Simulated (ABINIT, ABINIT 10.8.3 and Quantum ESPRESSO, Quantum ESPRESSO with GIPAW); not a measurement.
## What the valence ZORA terms do to the shieldings of CsH in space group Pm-3m

Wanted: shieldings of CsH in space group Pm-3m from two unrelated programs, to see how far they agree and what the ZORA terms of the valence add.

Method: DFT, plane-wave PAW; levels as the steps name them, in ABINIT 10.8.3 and Quantum ESPRESSO with GIPAW.

**1. The structure**

It takes space group Pm-3m (No. 221, cubic). The conventional cell has a = 3.818 Å, b = 3.818 Å, c = 3.818 Å, α = 90.00°, β = 90.00°, γ = 90.00°. Nearest to Cs lie 8 H at 3.31 Å. H has 8 Cs at 3.31 Å nearest. Farther neighbours are not listed.

**2. GIPAW: ground state**

The first road is linear response to a uniform field, which keeps the symmetry and yields every site at once.

A patched development version of Quantum ESPRESSO; PAW files made with ld1.x from the pslibrary 1.0.0 recipes.

Input file scf.in:

```
&control
  calculation = 'scf'
  prefix = 'x'
  outdir = './tmp/'
  pseudo_dir = './'
/
&system
  ibrav = 0
  nat = 2
  ntyp = 2
  ecutwfc = 55
  ecutrho = 330
  nbnd = 7
/
&electrons
  conv_thr = 1.0d-10
  mixing_beta = 0.7
  electron_maxstep = 100
/
ATOMIC_SPECIES
  Cs 132.905 Cs.pbe-spnd-kjpaw_psl.1.0.0-gipaw.UPF
  H 1.008 H.pbe-kjpaw_psl.1.0.0-gipaw.UPF
CELL_PARAMETERS angstrom
  3.81840854 0.00000000 0.00000000
  0.00000000 3.81840854 0.00000000
  0.00000000 0.00000000 3.81840854
ATOMIC_POSITIONS crystal
  Cs 0.00000000 0.00000000 0.00000000
  H 0.50000000 0.50000000 0.50000000
K_POINTS automatic
  5 5 5 0 0 0
```

On the command line:

```sh
> mpirun -np 4 pw.x -nk 4 -in scf.in > scf.out
```

Numbers of over 12 decimals in the logs are rounded to 6 here.

Output:

```text
using ibrav=0 with symmetry is DISCOURAGED, use correct ibrav instead

     bravais-lattice index     =            0
     lattice parameter (alat)  =       7.2157  a.u.
     unit-cell volume          =     375.7022 (a.u.)^3
     number of atoms/cell      =            2
     number of atomic types    =            2
     number of electrons       =        10.00
     number of Kohn-Sham states=            7
     kinetic-energy cutoff     =      55.0000  Ry
     charge density cutoff     =     330.0000  Ry
     scf convergence threshold =      1.0E-10
     mixing beta               =       0.7000
     number of iterations used =            8  plain     mixing
     Exchange-correlation= SLA-PW-PBX-PBC
                           (   1   4   3   4   0   0   0)
[...]
Cs                9.00   132.90500     Cs( 1.00)
     H                 1.00     1.00800     H ( 1.00)

     48 Sym. Ops., with inversion, found
[...]
number of k points=    10
[...]
Dense  grid:    38089 G-vectors     FFT dimensions: (  45,  45,  45)

     Smooth grid:    20719 G-vectors     FFT dimensions: (  36,  36,  36)

     Initial potential from superposition of free atoms

     starting charge       9.9593, renormalised to      10.0000
     Starting wfcs are    6 atomic +    1 random wfcs

     Self-consistent Calculation

     iteration #  1     ecut=    55.00 Ry     beta= 0.70
     Davidson diagonalization with overlap
     ethr =  1.00E-02,  avg # of iterations =  4.4

     total energy              =    -416.89144434 Ry
     estimated scf accuracy    <       0.15672182 Ry

     iteration #  2     ecut=    55.00 Ry     beta= 0.70
     Davidson diagonalization with overlap
     ethr =  1.57E-03,  avg # of iterations =  2.3

     total energy              =    -416.93242993 Ry
     estimated scf accuracy    <       0.01508496 Ry

     iteration #  3     ecut=    55.00 Ry     beta= 0.70
     Davidson diagonalization with overlap
     ethr =  1.51E-04,  avg # of iterations =  3.5

     total energy              =    -416.93504143 Ry
     estimated scf accuracy    <       0.00025995 Ry

[...]
total energy              =    -416.93511670 Ry
[...]
iteration # 12     ecut=    55.00 Ry     beta= 0.70
     Davidson diagonalization with overlap
     ethr =  4.96E-12,  avg # of iterations =  1.4

     total energy              =    -416.93511670 Ry
     estimated scf accuracy    <          1.1E-10 Ry

     iteration # 13     ecut=    55.00 Ry     beta= 0.70
     Davidson diagonalization with overlap
     ethr =  1.06E-12,  avg # of iterations =  2.4

     The highest empty levels of an scf can be off by 1 eV or more

     End of self-consistent calculation
     [one-electron energies left out]

     highest occupied, lowest unoccupied level (ev):     4.0255    7.3647

!    total energy              =    -416.93511670 Ry
     total all-electron energy =    -15575.103521 Ry
     estimated scf accuracy    <          6.8E-11 Ry

     The total energy is the sum of the following terms:
     one-electron contribution =      -3.61471468 Ry
     hartree contribution      =       5.67914473 Ry
     xc contribution           =     -21.85023555 Ry
     ewald contribution        =     -34.24361501 Ry
     one-center paw contrib.   =    -362.90569619 Ry

     convergence has been achieved in  13 iterations
[...]
JOB DONE.
```

Run time: 3.9 s. Hardware: 4 MPI ranks of Arm Neoverse V2, shared host; peak memory 0.41 GiB; 15 s of CPU time.

**3. GIPAW: response**

Input file nmr.in:

```
&inputgipaw
  job = 'nmr'
  prefix = 'x'
  tmp_dir = './tmp/'
  restart_mode = 'from_scratch'
  verbosity = 'low'
  q_gipaw = 0.01
  spline_ps = .true.
  conv_threshold = 1.0d-14
  use_nmr_macroscopic_shape = .false.
  pawproj(1) = .true.
  pawproj(2) = .true.
/
```

On the command line:

```sh
> mpirun -np 4 gipaw.x -in nmr.in > nmr.out
```

Output:

```text
[banner, memory and clock lines left out]
[a note of our patched build left out]

     Parallelizing q-star over 1 images

     IMPORTANT: XC functional enforced from input :
     Exchange-correlation= PBE
                           (   1   4   3   4   0   0   0)
     Any further DFT definition will be discarded
     Please, verify this is what you really want

[...]
projs nearly linearly dependent: l=0  n1,n2= 1, 2  s=  0.99599729
[...]
projs nearly linearly dependent: l=0  n1,n2= 1, 2  s=  0.99968852
[...]
alpha_pv=     42.8521 eV

     spline_ps is .false., expect some extrapolation errors

     q-space interpolation up to    66.00 Rydberg

     GIPAW job: nmr
     NMR macroscopic correction: no
[...]
Computing the magnetic susceptibility     isolve=0    ethr=  0.1000E-13
     Starting from scratch
     k-point #    1 of    10      pool #  1    cpu time:       0.5
     ATTENTION: ik=   1  ibnd=  7  eigenvalues differ too much!
        11.5756      7.7871
     ATTENTION: ik=   1  ibnd=  7  eigenvalues differ too much!
        11.5756      7.7902
     ATTENTION: ik=   1  ibnd=  7  eigenvalues differ too much!
        11.5756      7.7902
     ATTENTION: ik=   1  ibnd=  7  eigenvalues differ too much!
        11.5756      7.7902
     ATTENTION: ik=   1  ibnd=  7  eigenvalues differ too much!
        11.5756      7.7902
     ATTENTION: ik=   1  ibnd=  7  eigenvalues differ too much!
        11.5756      7.7902
     ATTENTION: ik=   1  ibnd=  7  eigenvalues differ too much!
        11.5756      7.7902
[...]
ATTENTION: ik=   7  ibnd=  7  eigenvalues differ too much!
        10.0888      9.1815
     ATTENTION: ik=   7  ibnd=  7  eigenvalues differ too much!
        10.0888      9.2260
     ATTENTION: ik=   7  ibnd=  7  eigenvalues differ too much!
        10.0888      9.1798
     ATTENTION: ik=   7  ibnd=  7  eigenvalues differ too much!
        10.0888      9.2260
     ATTENTION: ik=   7  ibnd=  7  eigenvalues differ too much!
        10.0888      9.1798
     ATTENTION: ik=   7  ibnd=  7  eigenvalues differ too much!
        10.0888      9.2260
     ATTENTION: ik=   7  ibnd=  7  eigenvalues differ too much!
        10.0888      9.1798
[...]
End of magnetic susceptibility calculation

     f-sum rule (1st term):
           -11.9546          0.0000          0.0000
             0.0000        -11.9546          0.0000
             0.0000          0.0000        -11.9546

     f-sum rule (2nd term):
             0.1389          0.0000          0.0000
             0.0000          0.1389          0.0000
             0.0000          0.0000          0.1389

     f-sum rule (should be   -11.8195):
           -11.8157          0.0000          0.0000
             0.0000        -11.8157          0.0000
             0.0000          0.0000        -11.8157

[... susceptibilities left out ...]
     Contributions to the NMR chemical shifts: -------------------------------

     Macroscopic shape contribution in ppm:                    0.00
             0.0000          0.0000          0.0000
             0.0000          0.0000          0.0000
             0.0000          0.0000          0.0000

     Core contribution in ppm:

     Atom  1  Cs  pos: (  0.000000  0.000000  0.000000)  core sigma:        5984.74
     Atom  2  H   pos: (  0.500000  0.500000  0.500000)  core sigma:           0.00

     Bare contribution in ppm:

     Atom  1  Cs  pos: (  0.000000  0.000000  0.000000)  bare sigma:          93.68
[...]
Atom  2  H   pos: (  0.500000  0.500000  0.500000)  bare sigma:          17.15
[...]
Diamagnetic contribution in ppm:

     Atom  1  Cs  pos: (  0.000000  0.000000  0.000000)  dia sigma:         -22.69
[...]
Atom  2  H   pos: (  0.500000  0.500000  0.500000)  dia sigma:           0.88
[...]
Paramagnetic contribution in ppm:

     Atom  1  Cs  pos: (  0.000000  0.000000  0.000000)  para sigma:       -3160.68
[...]
Atom  2  H   pos: (  0.500000  0.500000  0.500000)  para sigma:           0.00
[...]
Paramagnetic US occ-occ contribution in ppm:

     Atom  1  Cs  pos: (  0.000000  0.000000  0.000000)  para_oo sigma:           0.08
[...]
Atom  2  H   pos: (  0.500000  0.500000  0.500000)  para_oo sigma:           0.00
[...]
Paramagnetic US L_R Q_R contribution in ppm:

     Atom  1  Cs  pos: (  0.000000  0.000000  0.000000)  para_lq sigma:        2594.81
[...]
Atom  2  H   pos: (  0.500000  0.500000  0.500000)  para_lq sigma:           0.00
[...]
Total NMR chemical shifts in ppm: ---------------------------------------
     (adopting the Simpson convention for anisotropy and asymmetry)-----------

     Atom  1  Cs  pos: (  0.000000  0.000000  0.000000)  Total sigma:        5489.93
[...]
Cs      1    anisotropy:      0.00    eta:    0.0000
[...]
Atom  2  H   pos: (  0.500000  0.500000  0.500000)  Total sigma:          18.03
[...]
H       2    anisotropy:      0.00    eta:    0.0000
[...]
```

Run time: 13 s. Hardware: 4 MPI ranks; peak memory 0.29 GiB.

(Continued in part 2 of 3.)

[Banner, clock, file and dataset-listing lines were taken out of the logs.]

[Logs are printed without paths, hosts, clocks, repeated set-up lines and the standing remarks that a program may print on its own settings, such as how far it seeks lower states.]

[Hosts, paths, dates, database ids (printed as entryN), source tags and the programs' standing remarks are cut or masked in the printed files.]

[This study's Quantum ESPRESSO runs used a patched development version (8.0dev).]
